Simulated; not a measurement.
# Phonons of Cu2O (Cuprite, Pn-3m) against volume, part 3 of 3

Wanted: Grüneisen parameters and pressure coefficients of the modes of Cu2O (Cuprite, Pn-3m).

DFT PBEsol, scalar-relativistic, plane waves, PAW; PAW set soft_1.

So far, mean static dielectric tensor (ions relaxed, fixed cell): step 4 (zone-centre response at rest) 10.6.

The database entry behind the starting cell differs from later determinations by our own check (0.1 to 0.3 % short, probably kX units), so it need not match the best structure at ambient conditions.

## 6. Modes of this member: 1.06 times the volume at rest

The zone-centre modes follow for 1.06 times the volume at rest, with the response to a field.

The input, input.yaml:

```yaml
crystal:
  lattice:
    - [4.3048898681, 0.0, 0.0]
    - [0.0, 4.3048898681, 0.0]
    - [0.0, 0.0, 4.3048898681]
  atoms:
    - { symbol: O, position: [0.0, 0.0, 0.0] }
    - { symbol: O, position: [0.5, 0.5, 0.5] }
    - { symbol: Cu, position: [0.25, 0.25, 0.25] }
    - { symbol: Cu, position: [0.25, 0.75, 0.75] }
    - { symbol: Cu, position: [0.75, 0.75, 0.25] }
    - { symbol: Cu, position: [0.75, 0.25, 0.75] }
kpoints:
  mp_grid: { grid: [8, 8, 8] }
hamiltonian:
  xc: pbesol
  pseudopotentials: { kind: paw, paw: { folder: soft_1 }, xc_functional: pbe }
scf:
  occupations: { method: fixed }
output:
  eigenvalues: true
phonons:
  method: dfpt
  dielectric: true
  rigid_motions: translations
```

Command:

```bash
$ dft run input.yaml --threads 4 --pin off --max-ram 16384MiB --backend cpu --events-out ev --progress --plain --runs-dir out
```

Numbers of over 12 decimals in the logs are rounded to 6 here.

Log:

```text
[...]
Crystal: 6 atoms, lattice volume = 79.779 Å³
Basis set: ecut = 420 eV, 1551 PW (Γ), exchange–correlation on 60×60×60 points (8 copies of the dense FFT grid, shifted against one another)
Bands: 53, of which v1, the nominal top of the filled ones, is band 44 counted from 1 (43 counted from 0)
Symmetry: 48 space group operations
k-points: 150 of 512 (irreducible under 2 space group operations, time reversal used)
[...]
SCF iter   1: F=—  HF=-27474.223049 eV  |F-HF|=—  |Δ(HF+E_count)|=         —  Δρ=8.49e-2  dr2=3.21e0  ethr=3.10e-3  ⟨swp⟩=4.0  Hψ=21630  notcnv=0  defer=696
[...]
SCF iter  13: F=-27473.875461 eV  HF=-27473.875461 eV  |F-HF|=1.46e-11  |Δ(HF+E_count)|=  2.18e-11  Δρ=1.08e-7  dr2=5.84e-12  ethr=1.00e-12  ⟨swp⟩=10.9  Hψ=39641  notcnv=0
SCF 1 converged in 13 iterations: F = -27473.875461 eV  dr2 = 5.84e-12
[...]
Bands: 45, of which v1, the nominal top of the filled ones, is band 44 counted from 1 (43 counted from 0)
k-points: 35
[...]
Eigensolver: Dense (35 Hₖ)
SCF iter   1: F=—  HF=-27473.786665 eV  |F-HF|=—  |Δ(HF+E_count)|=         —  Δρ=3.90e-4  dr2=3.98e-5  ethr=1.00e-1
[...]
SCF iter   6: F=-27473.786678 eV  HF=-27473.786678 eV  |F-HF|=8.98e-9  |Δ(HF+E_count)|=   4.39e-7  Δρ=9.75e-6  dr2=6.41e-8  ethr=4.37e-10
SCF 1 converged in 6 iterations: F = -27473.786678 eV  dr2 = 6.41e-8
[...]
SCF converged after 13 iterations
Free energy (F): -27473.875461 eV
[...]
Internal energy: -27473.875461 eV  (E = F + TS)
E sigma→0 (E₀):  -27473.875461 eV
Fermi energy:    10.029778 eV
[...]
--- Band table (eV; the first three rows and the last of 150) ---
  k-point 0: bands = [... 40 lower, 8.5548, 10.0298, 10.0298, 10.0298, 10.4559, 11.2854, 11.2854, 17.7045, ... 5 higher]
  k-point 1: bands = [... 40 lower, 8.5401, 9.4773, 9.9924, 9.9924, 10.5915, 11.5307, 11.8739, 17.3882, ... 5 higher]
  k-point 2: bands = [... 40 lower, 8.5570, 8.7335, 9.8854, 9.8854, 10.9792, 12.1746, 12.5636, 16.9016, ... 5 higher]
  k-point 149: bands = [... 40 lower, 9.0495, 9.4891, 9.4891, 9.4891, 12.4476, 12.4476, 12.4476, 14.7578, ... 5 higher]
[...]
ASR residual: 6.000e-5 → 0.000e0 eV/Å²; symmetrization residual: 1.606e-6 eV/Å²
  ASR residual per site (eV/Å²): 3.00e-5 3.00e-5 6.00e-5 6.00e-5 6.00e-5 6.00e-5
[...]
ε∞ (high-frequency dielectric tensor):
        9.134969     0.000000     0.000000
        0.000000     9.134969     0.000000
        0.000000     0.000000     9.134969
  ε⁰ (static dielectric tensor: ions relaxed, cell fixed):
        9.946285     0.000000    -0.000000
        0.000000     9.946285    -0.000000
       -0.000000    -0.000000     9.946285
  ε⁰ − ε∞ (ionic part):
        0.811316     0.000000    -0.000000
        0.000000     0.811316    -0.000000
       -0.000000    -0.000000     0.811316
[...]
Born effective charges Z* (e; rows j = field, columns β = displacement):
    site 0:
        -1.62275   -0.00000   -0.00000
        -0.00000   -1.62275    0.00000
        -0.00000   -0.00000   -1.62275
    site 1:
        -1.62275   -0.00000   -0.00000
        -0.00000   -1.62275    0.00000
        -0.00000   -0.00000   -1.62275
    site 2:
         0.81137    0.42053    0.42053
         0.42053    0.81137    0.42053
         0.42053    0.42053    0.81137
    site 3:
         0.81137   -0.42053   -0.42053
        -0.42053    0.81137    0.42053
        -0.42053    0.42053    0.81137
    site 4:
         0.81137    0.42053   -0.42053
         0.42053    0.81137   -0.42053
        -0.42053   -0.42053    0.81137
    site 5:
         0.81137   -0.42053    0.42053
        -0.42053    0.81137   -0.42053
         0.42053   -0.42053    0.81137
  Z* charge neutrality: 2.141e-3 e pre-enforcement
[...]
optical modes at Γ without the LO–TO term, one row a degenerate level:
      ω (cm⁻¹)  modes    IR ((D/Å)²/amu)
         73.05      3             0.0000
         78.48      2             0.0000
        150.66      3             0.3058
        322.65      1             0.0000
        481.88      3             0.0000
        588.75      3            26.8869
  optical modes at Γ + LO–TO along q̂ = [1.0000, 0.0000, 0.0000]:
      ω (cm⁻¹)  modes    IR ((D/Å)²/amu)
         73.05      3             0.0000
         78.48      2             0.0000
        150.66      2             0.2039
        151.57      1             0.0872
        322.65      1             0.0000
        481.88      3             0.0000
        588.75      2            17.9246
[...]
optical modes at Γ + LO–TO along q̂ = [0.0000, 1.0000, 0.0000]:
      ω (cm⁻¹)  modes    IR ((D/Å)²/amu)
[...]
322.65      1             0.0000
        481.88      3             0.0000
        588.75      2            17.9246
        610.64      1             8.9770
  optical modes at Γ + LO–TO along q̂ = [0.0000, 0.0000, 1.0000]:
      ω (cm⁻¹)  modes    IR ((D/Å)²/amu)
         73.05      3             0.0000
         78.48      2             0.0000
        150.66      2             0.2039
        151.57      1             0.0872
        322.65      1             0.0000
        481.88      3             0.0000
        588.75      2            17.9246
        610.64      1             8.9770
```

Elapsed: 2.2 min, on 4 threads of Arm Neoverse V1, shared host; peak memory 2.5 GiB.

This step gave:

- sum-rule residual before enforcement: 6.00e-5 eV/Å²
- miss of the charge sum rule: 0.002141 e
- estimated error of the dielectric tensor: 0.02838
- estimated error of the Born charges: 0.02006 e
- highest optical mode at the zone centre (no LO-TO term): 588.8 cm⁻¹
- lowest optical zone-centre mode: 73.05 cm⁻¹
- mean high-frequency dielectric constant: 9.135
- largest Born charge (third of the trace): -1.623 e
- mean static dielectric constant: 9.946
- top of the zone-centre spectrum with the field: 610.6 cm⁻¹

Without the LO-TO term. Patterns of degenerate modes are one choice out of their space. The modes at Γ (shares of kinetic energy by element, %):

```tsv
mode	frequency (cm⁻¹)	symmetry	O %	Cu %
1	0.0	acoustic	11	89
2	0.0	acoustic	11	89
3	0.0	acoustic	11	89
4	73.0	T2u	0	100
5	73.0	T2u	0	100
6	73.0	T2u	0	100
7	78.5	Eu	0	100
8	78.5	Eu	0	100
9	150.7	T1u	10	90
10	150.7	T1u	10	90
11	150.7	T1u	10	90
12	322.6	A2u	0	100
13	481.9	T2g	100	0
14	481.9	T2g	100	0
15	481.9	T2g	100	0
16	588.8	T1u	79	21
17	588.8	T1u	79	21
18	588.8	T1u	79	21
```

Transverse modes. Lines of the infrared spectrum (strongest = 100):

```tsv
position (cm⁻¹)	label	relative intensity
73	T2u	0.0
78	Eu	0.0
151	T1u	1.1
323	A2u	0.0
482	T2g	0.0
589	T1u	100
```

Without the LO-TO term the lowest optical mode is real, 73.0 cm⁻¹, and the highest lies at 588.8 cm⁻¹.

The log warns of the k mesh: “the force constants stand on the 8×8×8 k-mesh, whose period is 9.95 times the interband length at k = (0.0000, 0.0000, 0.0000), direct gap 0.426 eV, under 14: take them and everything formed from them as unconverged”. So the frequencies of this run count as unconverged too.

## 7. Ground state of a member: 0.9 times the volume at rest

The cell is set to 0.9 times the volume at rest; symmetry leaves nothing else free, so this is a single point.

input.yaml, the sections that differ from step 6:

```yaml
crystal:
  lattice:
    - [4.0763762265, 0.0, 0.0]
    - [0.0, 4.0763762265, 0.0]
    - [0.0, 0.0, 4.0763762265]
  atoms:
    - { symbol: O, position: [0.0, 0.0, 0.0] }
    - { symbol: O, position: [0.5, 0.5, 0.5] }
    - { symbol: Cu, position: [0.25, 0.25, 0.25] }
    - { symbol: Cu, position: [0.25, 0.75, 0.75] }
    - { symbol: Cu, position: [0.75, 0.75, 0.25] }
    - { symbol: Cu, position: [0.75, 0.25, 0.75] }
scf:
  occupations: { method: gaussian, width: 0.02 }
output:
  forces: true
  stress: true
  eigenvalues: true
# kpoints, hamiltonian: as in step 6
# phonons: removed
```

Log:

```text
[...]
Crystal: 6 atoms, lattice volume = 67.737 Å³
Basis set: ecut = 420 eV, 1357 PW (Γ), exchange–correlation on 60×60×60 points (8 copies of the dense FFT grid, shifted against one another)
Bands: 53, of which v1, the nominal top of the filled ones, is band 44 counted from 1 (43 counted from 0)
Symmetry: 48 space group operations
[...]
k-points: 35 of 512
[...]
k-point 0: bands = [... 40 lower, 11.1024, 12.9928, 12.9928, 12.9928, 13.6450, 13.6450, 13.8315, 21.6571, ... 4 higher]
  k-point 1: bands = [... 40 lower, 11.0824, 12.1106, 12.9449, 12.9449, 13.9615, 13.9708, 14.6017, 21.2546, ... 4 higher]
  k-point 2: bands = [... 40 lower, 11.1007, 11.1966, 12.8071, 12.8071, 14.3678, 14.7484, 15.5937, 20.1106, ... 4 higher]
  k-point 34: bands = [... 40 lower, 11.8487, 12.3057, 12.3057, 12.3057, 15.1385, 15.1385, 15.1385, 18.3112, ... 4 higher]
[key lines of the parts left out:]
SCF converged after 9 iterations
Free energy (F): -27473.600137 eV
Fermi energy:    13.319029 eV
P = ⅓ Tr σ = 17.6066 GPa (176.066 kbar)
```

The job ended after 2.4 s (4 threads; peak memory 0.5 GiB; 9 s of CPU time).

This step gave:

```
pressure          : 17.61 GPa
gap on the k-mesh : 0.6522 eV
volume per atom   : 11.29 Å³
```

The forces vanish by symmetry, at a pressure of 17.61 GPa.

## 8. Zone-centre modes of the member: 0.9 times the volume at rest

The zone-centre modes follow for 0.9 times the volume at rest, with the response to a field.

input.yaml: that of step 7 with these lines changed.

```diff
@@ -18,6 +18,8 @@
 scf:
-  occupations: { method: gaussian, width: 0.02 }
+  occupations: { method: fixed }
 output:
-  forces: true
-  stress: true
   eigenvalues: true
+phonons:
+  method: dfpt
+  dielectric: true
+  rigid_motions: translations
```

Log:

```text
[...]
Crystal: 6 atoms, lattice volume = 67.737 Å³
Basis set: ecut = 420 eV, 1357 PW (Γ), exchange–correlation on 60×60×60 points (8 copies of the dense FFT grid, shifted against one another)
Bands: 53, of which v1, the nominal top of the filled ones, is band 44 counted from 1 (43 counted from 0)
Symmetry: 48 space group operations
k-points: 150 of 512 (irreducible under 2 space group operations, time reversal used)
[...]
optical modes at Γ + LO–TO along q̂ = [1.0000, 0.0000, 0.0000]:
      ω (cm⁻¹)  modes    IR ((D/Å)²/amu)
[...]
optical modes at Γ + LO–TO along q̂ = [0.0000, 1.0000, 0.0000]:
      ω (cm⁻¹)  modes    IR ((D/Å)²/amu)
[...]
optical modes at Γ + LO–TO along q̂ = [0.0000, 0.0000, 1.0000]:
      ω (cm⁻¹)  modes    IR ((D/Å)²/amu)
[...]
428.42      1             0.0000
        626.46      3             0.0000
        770.17      2            20.0851
        787.49      1            10.0950
[key lines of the parts left out:]
SCF converged after 11 iterations
Free energy (F): -27473.600137 eV
Fermi energy:    12.992838 eV
```

Run time: 2.2 min. Hardware: 4 threads; peak memory 2.3 GiB.

This step gave:

| Property | Result |
| --- | --- |
| sum-rule residual before enforcement | 4.36e-5 eV/Å² |
| miss of the charge sum rule | 0.003688 e |
| estimated error of the dielectric tensor | 0.04974 |
| estimated error of the Born charges | 0.02076 e |
| highest optical mode at the zone centre (no LO-TO term) | 770.2 cm⁻¹ |
| lowest optical zone-centre mode | 52.62 cm⁻¹ |
| mean high-frequency dielectric constant | 11.75 |
| largest Born charge (third of the trace) | -1.781 e |
| mean static dielectric constant | 13.50 |
| top of the zone-centre spectrum with the field | 787.5 cm⁻¹ |

Without the LO-TO term. Patterns of degenerate modes are one choice out of their space. The modes at Γ (shares of kinetic energy by element, %):

```tsv
mode	frequency (cm⁻¹)	symmetry	O %	Cu %
1	0.0	acoustic	11	89
2	0.0	acoustic	11	89
3	0.0	acoustic	11	89
4	52.6	T2u	0	100
5	52.6	T2u	0	100
6	52.6	T2u	0	100
7	95.6	Eu	0	100
8	95.6	Eu	0	100
9	124.6	T1u	15	85
10	124.6	T1u	15	85
11	124.6	T1u	15	85
12	428.4	A2u	0	100
13	626.5	T2g	100	0
14	626.5	T2g	100	0
15	626.5	T2g	100	0
16	770.2	T1u	74	26
17	770.2	T1u	74	26
18	770.2	T1u	74	26
```

Transverse modes. Lines of the infrared spectrum (strongest = 100):

```tsv
position (cm⁻¹)	label	relative intensity
53	T2u	0.0
96	Eu	0.0
125	T1u	6.0
428	A2u	0.0
626	T2g	0.0
770	T1u	100
```

Without the LO-TO term the lowest optical mode is real, 52.6 cm⁻¹, and the highest lies at 770.2 cm⁻¹.

The log warns of the k mesh: “the force constants stand on the 8×8×8 k-mesh, whose period is 7.70 times the interband length at k = (0.0000, 0.0000, 0.0000), direct gap 0.652 eV, under 14: take them and everything formed from them as unconverged”. So the frequencies of this run count as unconverged too.

## 9. All members side by side

The members are set side by side, also those not shown above.

Each row is one cell with its response, relaxed at fixed volume as far as symmetry leaves anything free; energies are extrapolated to zero smearing, and E0 is that at rest; shape and atoms are relaxed in each cell where symmetry leaves them free. State of the crystal along the series:

```tsv
volume ratio	V (Å³/atom)	pressure (GPa)	E - E0 (meV/atom)	gap on mesh (eV)	ε∞	ε0	largest Born charge in size, a third of the trace (e)	top mode with the field, highest of q along x, y and z (cm⁻¹)
0.9	11.29	17.61	62.32	0.6522	11.75	13.5	1.781	787.5
0.92	11.54	13.23	38.24	0.7402	11.18	12.63	1.751	761.8
0.94	11.79	9.33	20.66	0.7155	10.72	11.98	1.725	737.2
0.96	12.04	5.857	8.805	0.6595	10.34	11.45	1.702	713.8
0.98	12.29	2.76	2.122	0.607	10.02	11.03	1.682	691.3
0.99	12.42	1.34	0.5171	0.5819	9.881	10.84	1.673	680.4
1	12.54	-2.30e-4	0	0.5575	9.707	10.62	1.66	669.8
1.02	12.79	-2.462	1.958	0.5109	9.515	10.39	1.649	649.2
1.04	13.05	-4.658	7.568	0.4673	9.312	10.15	1.635	629.5
1.06	13.3	-6.615	16.43	0.4261	9.135	9.946	1.623	610.6
```

Without the LO-TO term; each mode is tracked from rest by its pattern, and modes that stay within 0.3 cm⁻¹ of each other stand once; shape and atoms are relaxed in each cell where symmetry leaves them free. Optical modes along the series:

```tsv
V (Å³/atom)	mode 4 T2u (cm⁻¹)	mode 7 Eu (cm⁻¹)	mode 9 T1u (cm⁻¹)	mode 12 A2u (cm⁻¹)	mode 13 T2g (cm⁻¹)	mode 16 T1u (cm⁻¹)
11.29	52.62	95.56	124.6	428.4	626.5	770.2
11.54	56.81	92.89	131.1	413.1	605.4	743.8
11.79	60.33	90.43	136.2	398.5	585.2	718.6
12.04	63.3	88.1	140.4	384.5	566	694.5
12.29	65.82	85.9	143.7	371.1	547.6	671.5
12.42	66.96	84.87	145.1	364.6	538.8	660.4
12.54	68.05	83.89	146.3	358.2	530.1	649.5
12.79	69.95	81.96	148.3	345.9	513.3	628.4
13.05	71.55	80.12	149.7	334	497.3	608.2
13.3	73.05	78.48	150.7	322.6	481.9	588.8
```

From cubic fits (parabolas where under five rows exist) of ln ω and P against ln V through the rows within about 4 % of rest: γ = −d ln ω / d ln V and dω/dP = γ ω / B. Slopes at rest:

```tsv
mode	fitted frequency at rest (cm⁻¹)	Grüneisen parameter γ	dω/dP (cm⁻¹/GPa)
mode 4 T2u	68	-1.52	-0.79
mode 7 Eu	83.9	1.17	0.75
mode 9 T1u	146.3	-0.78	-0.87
mode 12 A2u	358.2	1.75	4.83
mode 13 T2g	530.1	1.61	6.58
mode 16 T1u	649.5	1.66	8.28
```

## 10. Summary of results

```yaml
members: 10
highest_optical_mode_at_the_zone_centre_no_lo_to_term_at_rest: 649.5 cm⁻¹
bulk_modulus_at_rest: 130 GPa
mode_9_t1u_gamma: -0.78
mode_12_a2u_gamma: 1.75
mode_13_t2g_gamma: 1.61
mode_16_t1u_gamma: 1.66
```

The series spans -6.6 to 17.6 GPa, and the slope at rest gives a bulk modulus of 130 GPa. Among the modes in the table of slopes γ runs from -1.52 (mode 4 T2u) to 1.75 (mode 12 A2u). A negative γ means that the mode softens under pressure. ε∞ is 9.71 at rest, with d ln ε∞ / d ln V = -1.32. One k mesh and one cutoff serve the ground states and modes of all volumes; the field response picks its own mesh. With the field response the log warns that the k mesh is coarse for the force constants too, so the frequencies are to be taken as unconverged. These are harmonic frequencies at zero temperature: anharmonic shifts, linewidths and thermal expansion are left out. The PAW files were made for PBE; the program adapts parts of them to the functional of the run, but their partial waves stay those of PBE, an approximation that was not tested in this session. Only the zone centre was solved, so an instability at another wavevector cannot show here.

[Logs are printed without paths, hosts, clocks, repeated set-up lines and the standing remarks that a program may print on its own settings, such as how far it seeks lower states.]

[Hosts, paths, dates, database ids (printed as entryN), source tags and the programs' standing remarks are cut or masked in the printed files.]
